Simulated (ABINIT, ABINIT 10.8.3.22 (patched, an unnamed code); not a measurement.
# How the form of the self-energy moves the gap of AlP (F-43m)

How much does the gap of AlP (F-43m) depend on the approximation to the self-energy?

Method: PBE and many-body steps on it, plane waves, in ABINIT 10.8.3.22 (patched build).

The database entry behind the starting cell differs from later determinations by our own check (0.1 to 0.3 % short, probably kX units), so it need not match the best structure at ambient conditions.

### 1. Set-up

It takes space group F-43m (No. 216, cubic). The conventional cell has a = 5.451 Å, b = 5.451 Å, c = 5.451 Å, α = 90.00°, β = 90.00°, γ = 90.00°. Nearest to Al lie 4 P at 2.36 Å. Nearest to P lie 4 Al at 2.36 Å. Farther neighbours are not listed.

As a file:

```cif
data_structure
_symmetry_space_group_name_H-M 'P 1'
_symmetry_Int_Tables_number 1
_cell_length_a 3.8544
_cell_length_b 3.8544
_cell_length_c 3.8544
_cell_angle_alpha 60.000
_cell_angle_beta 60.000
_cell_angle_gamma 60.000
_cell_volume 40.49
loop_
_atom_site_label
_atom_site_type_symbol
_atom_site_fract_x
_atom_site_fract_y
_atom_site_fract_z
_atom_site_occupancy
Al1 Al 0.00000 0.00000 0.00000 1
P2 P 0.25000 0.25000 0.25000 1
```

The cell and positions come from the Crystallography Open Database and are kept as given unless a step says otherwise.

### 2. Empty states on the mesh, 4×4×4 mesh, 290 bands

This step: ABINIT 10.8.3.22 (patched build); DFT, PBE, plane waves, norm-conserving pseudopotentials.

The sums over transitions need many empty states on a uniform mesh; this step solves for them.

run.abi reads:

```
acell 3*1.0 Angstrom
rprim 
  -0.000000000000 2.725500000000 2.725500000000
  2.725500000000 -0.000000000000 2.725500000000
  2.725500000000 2.725500000000 -0.000000000000
ntypat 2
znucl 13 15
natom 2
typat 1 2
xred 
  0.000000000000 0.000000000000 0.000000000000
  0.250000000000 0.250000000000 0.250000000000
pp_dirpath "pseudos"
pseudos "Al.upf, P.upf"
ecut 18
ngkpt 4 4 4
nshiftk 1
shiftk 0 0 0
kptopt 1
chksymbreak 0
iscf -2
irdden 1
istwfk *1
nband 290
nbdbuf 26
tolwfr 1e-09
nstep 60
prtvol 0
indata_prefix "in"
outdata_prefix "out"
tmpdata_prefix "tmp"
```

The run is started by

```console
$ abinit run.abi > log
```

Numbers of over 12 decimals in the logs are rounded to 6 here.

The log of the run:

```text
.Version 10.8.3.22 of ABINIT. v10.8.2 released Aug 2026.

 Symmetries : space group F-4 3 m (#216); Bravais cF (face-center cubic)
[... echo of the input left out ...]
== DATASET  1 ==================================================================
-   mpi_nproc: 1, omp_nthreads: -1 (-1 if OMP is not activated)

--- !DatasetInfo
iteration_state: {dtset: 1, }
dimensions: {natom: 2, nkpt: 8, mband: 290, nsppol: 1, nspinor: 1, nspden: 1, mpw: 1008, }
cutoff_energies: {ecut:  18.0, pawecutdg:  -1.0, }
[...]
7.16404    7.16404    7.17993    7.17993    7.17993    7.26343    7.26343    7.26555
   7.26555    7.26556    7.26746    7.31804    7.31805    7.31817    7.36841    7.37261
   7.38331    7.38360
 prteigrs : prtvol=0 or 1, do not print more k-points.

== END DATASET(S) ==============================================================
================================================================================

 -outvars: echo values of variables after computation  --------
            nband         290
             nkpt           8
          spgroup         216
 [... the other variables as echoed above ...]

 Calculation completed.
```

Run time: 70 s. Hardware: 1 MPI rank of Arm Neoverse V2, shared host; peak memory 0.09 GiB.

This step gave:

- gap: 1.564 eV
- k of the valence top: 0, 0, 0
- k of the conduction bottom: 0.5, 0.5, 0
- least direct gap: 3.325 eV
- k points computed: 8
- lowest point of the top converged band, above the valence top: 186.3599 eV

On this mesh the gap is 1.564 eV.

The density comes from a self-consistent run that is not shown.

### 3. Screening, 4×4×4 mesh, 110 bands, screening to 141.5 eV

The RPA dielectric matrix is built and inverted for each q.

This step: RPA screening on PBE, plane waves, norm-conserving pseudopotentials.

run.abi: that of step 2 with these lines changed.

```diff
@@ -20,10 +20,11 @@
 chksymbreak 0
-iscf -2
-irdden 1
 istwfk *1
-nband 290
-nbdbuf 26
-tolwfr 1e-09
-nstep 60
-prtvol 0
+occopt 1
+irdwfk 1
+optdriver 3
+nband 110
+ecuteps 5.2
+inclvkb 2
+awtr 1
+symchi 1
 indata_prefix "in"
```

The run is started by

```console
$ abinit run.abi > log
```

The log of the run:

```text
.Version 10.8.3.22 of ABINIT. v10.8.2 released Aug 2026.

 Symmetries : space group F-4 3 m (#216); Bravais cF (face-center cubic)
[... echo of the input left out ...]
== DATASET  1 ==================================================================
-   mpi_nproc: 1, omp_nthreads: -1 (-1 if OMP is not activated)

--- !DatasetInfo
iteration_state: {dtset: 1, }
dimensions: {natom: 2, nkpt: 8, mband: 110, nsppol: 1, nspinor: 1, nspden: 1, mpw: 1008, }
cutoff_energies: {ecut:  18.0, pawecutdg:  -1.0, }
electrons: {nelect:   8.00000000E+00, charge:   0.00000000E+00, occopt:   1.00000000E+00, tsmear:   1.00000000E-02, }

 SCREENING: Calculation of the susceptibility and dielectric matrices

 Based on a program developped by R.W. Godby, V. Olevano, G. Onida, and L. Reining.
 Incorporated in ABINIT by V. Olevano, G.-M. Rignanese, and M. Torrent.
.Using double precision arithmetic ; gwpc =  8

[... cell and pseudopotentials left out ...]
--------------------------------------------------------------------------------

 ==== K-mesh for the wavefunctions ====
 Number of points in the irreducible wedge :     8
[... list of points left out ...]
 Together with 24 symmetry operations and time-reversal symmetry
 yields    64 points in the full Brillouin Zone.

 ==== Q-mesh for the screening function ====
 Number of points in the irreducible wedge :     8
[... list of points left out ...]
 Together with 24 symmetry operations and time-reversal symmetry
 yields    64 points in the full Brillouin Zone.

 setmesh: FFT mesh size selected  =    24x   24x   24
          total number of points  =        13824

 vcoul_init : cutoff-mode = AUXILIARY_FUNCTION
 q-points for optical limit:   1
     1)      0.000010    0.000020    0.000030

- screening: taking advantage of time-reversal symmetry
- Maximum band index for partially occupied states nbvw = 4
- Remaining bands to be divided among processors   nbcw = 106
- Number of bands treated by each node ~106

 Number of electrons calculated from density =    8.0000; Expected =    8.0000
 average of density, n =  0.029277
 r_s =    2.0128
 omega_plasma =   16.5051 [eV]

 calculating chi0 at frequencies [eV] :
  1    0.000000E+00    0.000000E+00
  2    0.000000E+00    1.650509E+01

--------------------------------------------------------------------------------
  q-point number  1        q = ( 0.000000, 0.000000, 0.000000) [r.l.u.]
--------------------------------------------------------------------------------
[... chi0 elements left out ...]
 For q-point:  0.000010 0.000020 0.000030
  dielectric constant =  10.6880
  dielectric constant without local fields =  12.1745

  Average fulfillment of the sum rule on Im[epsilon] for q-point    1 :     89.24  [%]
[... wings left out ...]
  q-point number  2        q = ( 0.250000, 0.000000, 0.000000) [r.l.u.]
--------------------------------------------------------------------------------
[... chi0 elements left out ...]
  Average fulfillment of the sum rule on Im[epsilon] for q-point    2 :     91.84  [%]

 [... 6 further q-points ...]
```

Run time: 16 s. Hardware: 1 MPI rank; peak memory 0.26 GiB.

This step gave:

```yaml
eps_infinity_with_local_fields_on_this_mesh_along_the_program_s_q_direction: 10.69
the_same_without_local_fields: 12.17
plasma_frequency: 16.51 eV
plane_waves_in_the_screening_matrix: 169
```

Local fields lower ε∞ by 12 %. On a Γ-centred mesh this coarse the value itself is usually too large, while a short band sum pulls it down.

### 4. G0W0, Godby-Needs plasmon pole

The self-energy is evaluated for the states that the input lists, and the levels follow from it, in one-shot runs by the linearised quasiparticle equation.

This step: G0W0 on PBE, plane waves, norm-conserving pseudopotentials.

run.abi: that of step 3 with these lines changed.

```diff
@@ -23,8 +23,17 @@
 irdwfk 1
-optdriver 3
+optdriver 4
 nband 110
+gwcalctyp 0
+ecutsigx 18
+symsigma 1
+nkptgw 2
+kptgw 
+  0.0000000000 0.0000000000 0.0000000000
+  0.5000000000 0.5000000000 0.0000000000
+bdgw 
+  2 8
+  3 6
 ecuteps 5.2
-inclvkb 2
-awtr 1
-symchi 1
+irdscr 1
+ppmodel 1
 indata_prefix "in"
```

The run is started by

```console
$ abinit run.abi > log
```

The log of the run:

```text
.Version 10.8.3.22 of ABINIT. v10.8.2 released Aug 2026.

 Symmetries : space group F-4 3 m (#216); Bravais cF (face-center cubic)
[... echo of the input left out ...]
== DATASET  1 ==================================================================
-   mpi_nproc: 1, omp_nthreads: -1 (-1 if OMP is not activated)

--- !DatasetInfo
iteration_state: {dtset: 1, }
dimensions: {natom: 2, nkpt: 8, mband: 110, nsppol: 1, nspinor: 1, nspden: 1, mpw: 1008, }
cutoff_energies: {ecut:  18.0, pawecutdg:  -1.0, }
electrons: {nelect:   8.00000000E+00, charge:   0.00000000E+00, occopt:   1.00000000E+00, tsmear:   1.00000000E-02, }

 SIGMA: Calculation of the GW corrections

 Based on a program developped by R.W. Godby, V. Olevano, G. Onida, and L. Reining.
 Incorporated in ABINIT by V. Olevano, G.-M. Rignanese, and M. Torrent.
.Using double precision arithmetic ; gwpc =  8

[... cell and pseudopotentials left out ...]
--------------------------------------------------------------------------------

 ==== K-mesh for the wavefunctions ====
 Number of points in the irreducible wedge :     8
[... list of points left out ...]
 Together with 24 symmetry operations and time-reversal symmetry
 yields    64 points in the full Brillouin Zone.

 ==== Q-mesh for screening function ====
 Number of points in the irreducible wedge :     8
[... list of points left out ...]
 Together with 24 symmetry operations and time-reversal symmetry
 yields    64 points in the full Brillouin Zone.

 vcoul_init : cutoff-mode = AUXILIARY_FUNCTION
 q-points for optical limit:   1
     1)      0.000010    0.000020    0.000030
 setmesh: FFT mesh size selected  =    27x   27x   27
          total number of points  =        19683

 Number of electrons calculated from density =    8.0000; Expected =    8.0000
 average of density, n =  0.029277
 r_s =    2.0128
 omega_plasma =   16.5051 [eV]

 === KS Band Gaps ===
  >>>> For spin  1
   Minimum direct gap =   3.3252 [eV], located at k-point      :   0.0000  0.0000  0.0000
   Fundamental gap    =   1.5639 [eV], Top of valence bands at :   0.0000  0.0000  0.0000
                                       Bottom of conduction at :   0.5000  0.5000  0.0000
 SIGMA fundamental parameters:
 PLASMON POLE MODEL  1
 number of plane-waves for SigmaX                  965
 number of plane-waves for SigmaC and W            169
 number of plane-waves for wavefunctions           965
 number of bands                                   110
 number of independent spin polarizations            1
 number of spinorial components                      1
 number of k-points in IBZ                           8
 number of q-points in IBZ                           8
 number of symmetry operations                      24
 number of k-points in BZ                           64
 number of q-points in BZ                           64
 number of frequencies for dSigma/dE                 9
 frequency step for dSigma/dE [eV]                0.25
 number of omega for Sigma on real axis              0
 max omega for Sigma on real axis  [eV]           0.00
 zcut for avoiding poles [eV]                     0.10

 EPSILON^-1 parameters (SCR file):
 dimension of the eps^-1 matrix on file            169
 dimension of the eps^-1 matrix used               169
 number of plane-waves for wavefunctions           965
 number of bands                                   110
 number of q-points in IBZ                           8
 number of frequencies                               2
 number of real frequencies                          1
 number of imag frequencies                          1

 matrix elements of self-energy operator (all in [eV])

 Perturbative Calculation

--- !SelfEnergy_ee
iteration_state: {dtset: 1, }
kpoint     : [   0.000,    0.000,    0.000, ]
spin       : 1
KS_gap     :    3.325
QP_gap     :    4.222
Delta_QP_KS:    0.897
data: !SigmaeeData |
     Band     E0 <VxcDFT>   SigX SigC(E0)      Z dSigC/dE  Sig(E)    E-E0       E
        2   3.875 -11.917 -14.194   1.376   0.766  -0.305 -12.607  -0.690   3.185
        3   3.875 -11.917 -14.194   1.376   0.766  -0.305 -12.607  -0.690   3.185
        4   3.875 -11.917 -14.194   1.376   0.766  -0.305 -12.607  -0.690   3.185
        5   7.200 -10.063  -5.461  -4.337   0.779  -0.283  -9.856   0.206   7.407
        6   8.440  -9.549  -4.917  -4.308   0.777  -0.287  -9.297   0.252   8.691
        7   8.440  -9.549  -4.917  -4.308   0.777  -0.287  -9.297   0.252   8.691
        8   8.440  -9.549  -4.917  -4.308   0.777  -0.287  -9.297   0.252   8.691

--- !SelfEnergy_ee
iteration_state: {dtset: 1, }
kpoint     : [   0.500,    0.500,    0.000, ]
spin       : 1
KS_gap     :    3.679
QP_gap     :    4.552
Delta_QP_KS:    0.872
data: !SigmaeeData |
     Band     E0 <VxcDFT>   SigX SigC(E0)      Z dSigC/dE  Sig(E)    E-E0       E
        3   1.760 -10.976 -14.079   2.041   0.756  -0.323 -11.779  -0.804   0.956
        4   1.760 -10.976 -14.079   2.041   0.756  -0.323 -11.779  -0.804   0.956
        5   5.439  -8.285  -4.492  -3.707   0.795  -0.258  -8.216   0.069   5.508
        6   6.343  -9.002  -4.950  -3.799   0.791  -0.265  -8.802   0.200   6.543

== END DATASET(S) ==============================================================
================================================================================

 -outvars: echo values of variables after computation  --------
           etotal      0.0000000000E+00
            nband         110
             nkpt           8
          spgroup         216
 [... the other variables as echoed above ...]

 Calculation completed.
```

It took 15 s on 1 MPI rank; peak memory 0.27 GiB.

Numbers from this step:

| Property | Result |
| --- | --- |
| G0W0 gap on the points computed | 2.323 eV |
| starting gap on the mesh | 1.564 eV |
| k of the valence top | 0, 0, 0 |
| k of the conduction bottom | 0.5, 0.5, 0 |
| Z at the valence top | 0.766 |
| Z at the conduction bottom | 0.795 |
| least direct G0W0 gap on the computed points | 4.222 eV |

The gap on the mesh goes from 1.56 eV to 2.32 eV, a correction of +0.76 eV.

### 5. G0W0, Engel-Farid plasmon pole

run.abi: that of step 4 with these lines changed.

```diff
@@ -37,3 +37,3 @@
 irdscr 1
-ppmodel 1
+ppmodel 4
 indata_prefix "in"
```

The run is started by

```console
$ abinit run.abi > log
```

The log of the run:

```text
.Version 10.8.3.22 of ABINIT. v10.8.2 released Aug 2026.

 Symmetries : space group F-4 3 m (#216); Bravais cF (face-center cubic)
[... echo of the input left out ...]
== DATASET  1 ==================================================================
-   mpi_nproc: 1, omp_nthreads: -1 (-1 if OMP is not activated)

--- !DatasetInfo
iteration_state: {dtset: 1, }
dimensions: {natom: 2, nkpt: 8, mband: 110, nsppol: 1, nspinor: 1, nspden: 1, mpw: 1008, }
cutoff_energies: {ecut:  18.0, pawecutdg:  -1.0, }
electrons: {nelect:   8.00000000E+00, charge:   0.00000000E+00, occopt:   1.00000000E+00, tsmear:   1.00000000E-02, }

 SIGMA: Calculation of the GW corrections

 Based on a program developped by R.W. Godby, V. Olevano, G. Onida, and L. Reining.
 Incorporated in ABINIT by V. Olevano, G.-M. Rignanese, and M. Torrent.
.Using double precision arithmetic ; gwpc =  8

[... cell and pseudopotentials left out ...]
--------------------------------------------------------------------------------

 ==== K-mesh for the wavefunctions ====
 Number of points in the irreducible wedge :     8
[... list of points left out ...]
 Together with 24 symmetry operations and time-reversal symmetry
 yields    64 points in the full Brillouin Zone.

 ==== Q-mesh for screening function ====
 Number of points in the irreducible wedge :     8
[... list of points left out ...]
 Together with 24 symmetry operations and time-reversal symmetry
 yields    64 points in the full Brillouin Zone.

 vcoul_init : cutoff-mode = AUXILIARY_FUNCTION
 q-points for optical limit:   1
     1)      0.000010    0.000020    0.000030
 setmesh: FFT mesh size selected  =    27x   27x   27
          total number of points  =        19683

 Number of electrons calculated from density =    8.0000; Expected =    8.0000
[...]
number of omega for Sigma on real axis              0
 max omega for Sigma on real axis  [eV]           0.00
 zcut for avoiding poles [eV]                     0.10

 EPSILON^-1 parameters (SCR file):
 dimension of the eps^-1 matrix on file            169
 dimension of the eps^-1 matrix used               169
 number of plane-waves for wavefunctions           965
 number of bands                                   110
 number of q-points in IBZ                           8
 number of frequencies                               2
 number of real frequencies                          1
 number of imag frequencies                          1

 matrix elements of self-energy operator (all in [eV])

 Perturbative Calculation

--- !SelfEnergy_ee
iteration_state: {dtset: 1, }
kpoint     : [   0.000,    0.000,    0.000, ]
spin       : 1
KS_gap     :    3.325
QP_gap     :    4.280
Delta_QP_KS:    0.954
data: !SigmaeeData |
     Band     E0 <VxcDFT>   SigX SigC(E0)      Z dSigC/dE  Sig(E)    E-E0       E
        2   3.875 -11.917 -14.194   1.053   0.775  -0.291 -12.865  -0.948   2.927
        3   3.875 -11.917 -14.194   1.053   0.775  -0.291 -12.865  -0.948   2.927
        4   3.875 -11.917 -14.194   1.053   0.775  -0.291 -12.865  -0.948   2.927
[...]
--- !SelfEnergy_ee
iteration_state: {dtset: 1, }
kpoint     : [   0.500,    0.500,    0.000, ]
spin       : 1
KS_gap     :    3.679
QP_gap     :    4.650
Delta_QP_KS:    0.970
data: !SigmaeeData |
     Band     E0 <VxcDFT>   SigX SigC(E0)      Z dSigC/dE  Sig(E)    E-E0       E
[...]
5   5.439  -8.285  -4.492  -3.905   0.801  -0.248  -8.374  -0.089   5.350
        6   6.343  -9.002  -4.950  -4.017   0.797  -0.254  -8.974   0.028   6.372

== END DATASET(S) ==============================================================
================================================================================

 -outvars: echo values of variables after computation  --------
           etotal      0.0000000000E+00
            nband         110
             nkpt           8
          spgroup         216
 [... the other variables as echoed above ...]

 Calculation completed.
```

Run time: 5.9 s. Hardware: 1 MPI rank; peak memory 0.26 GiB.

Numbers from this step:

```
G0W0 gap on the points computed              : 2.423 eV
starting gap on the mesh                     : 1.564 eV
k of the valence top                         : 0, 0, 0
k of the conduction bottom                   : 0.5, 0.5, 0
Z at the valence top                         : 0.775
Z at the conduction bottom                   : 0.801
least direct G0W0 gap on the computed points : 4.280 eV
```

Against G0W0 in ABINIT (4×4×4 mesh, 110 bands, screening to 141.5 eV, Godby-Needs plasmon pole), the gap moves by +0.100 eV.

### 6. G0W0, von der Linden-Horsch plasmon pole

run.abi: that of step 5 with these lines changed.

```diff
@@ -37,3 +37,3 @@
 irdscr 1
-ppmodel 4
+ppmodel 3
 indata_prefix "in"
```

The run is started by

```console
$ abinit run.abi > log
```

The log of the run:

```text
.Version 10.8.3.22 of ABINIT. v10.8.2 released Aug 2026.

 Symmetries : space group F-4 3 m (#216); Bravais cF (face-center cubic)
[... echo of the input left out ...]
== DATASET  1 ==================================================================
-   mpi_nproc: 1, omp_nthreads: -1 (-1 if OMP is not activated)

--- !DatasetInfo
iteration_state: {dtset: 1, }
dimensions: {natom: 2, nkpt: 8, mband: 110, nsppol: 1, nspinor: 1, nspden: 1, mpw: 1008, }
cutoff_energies: {ecut:  18.0, pawecutdg:  -1.0, }
[...]
Band     E0 <VxcDFT>   SigX SigC(E0)      Z dSigC/dE  Sig(E)    E-E0       E
[...]
5   5.439  -8.285  -4.492  -4.068   0.819  -0.222  -8.510  -0.225   5.214
        6   6.343  -9.002  -4.950  -4.162   0.814  -0.228  -9.091  -0.089   6.254

== END DATASET(S) ==============================================================
================================================================================

 -outvars: echo values of variables after computation  --------
           etotal      0.0000000000E+00
            nband         110
             nkpt           8
          spgroup         216
 [... the other variables as echoed above ...]

 Calculation completed.
```

It took 6 s on 1 MPI rank; peak memory 0.26 GiB.

This step gave:

```
G0W0 gap on the points computed              : 2.307 eV
starting gap on the mesh                     : 1.564 eV
k of the valence top                         : 0, 0, 0
k of the conduction bottom                   : 0.5, 0.5, 0
least direct G0W0 gap on the computed points : 4.25 eV
```

Against G0W0 in ABINIT (4×4×4 mesh, 110 bands, screening to 141.5 eV, Godby-Needs plasmon pole), the gap moves by −0.016 eV.

(Continued in part 2 of 2.)

[Paths, hosts, dates, memory and timing lines, banners, echoed tables and standing remarks are left out of the program output.]

[Logs are printed without paths, hosts, clocks, repeated set-up lines and the standing remarks that a program may print on its own settings, such as how far it seeks lower states.]

[Runs of the session that timed out or met a known fault of the program may be left out.]

[Hosts, paths, dates, database ids (printed as entryN), source tags and the programs' standing remarks are cut or masked in the printed files.]

[G0W0 gaps are taken among the corrected bands and points alone; a level outside them can change the order at an edge.]

[Where the unnamed code stands beside ABINIT at settings called matched, ABINIT's density can come from a denser mesh and the files from another edition; pairs whose starting gaps differed by over 0.03 eV were left out, so agreement reads better than it is.]
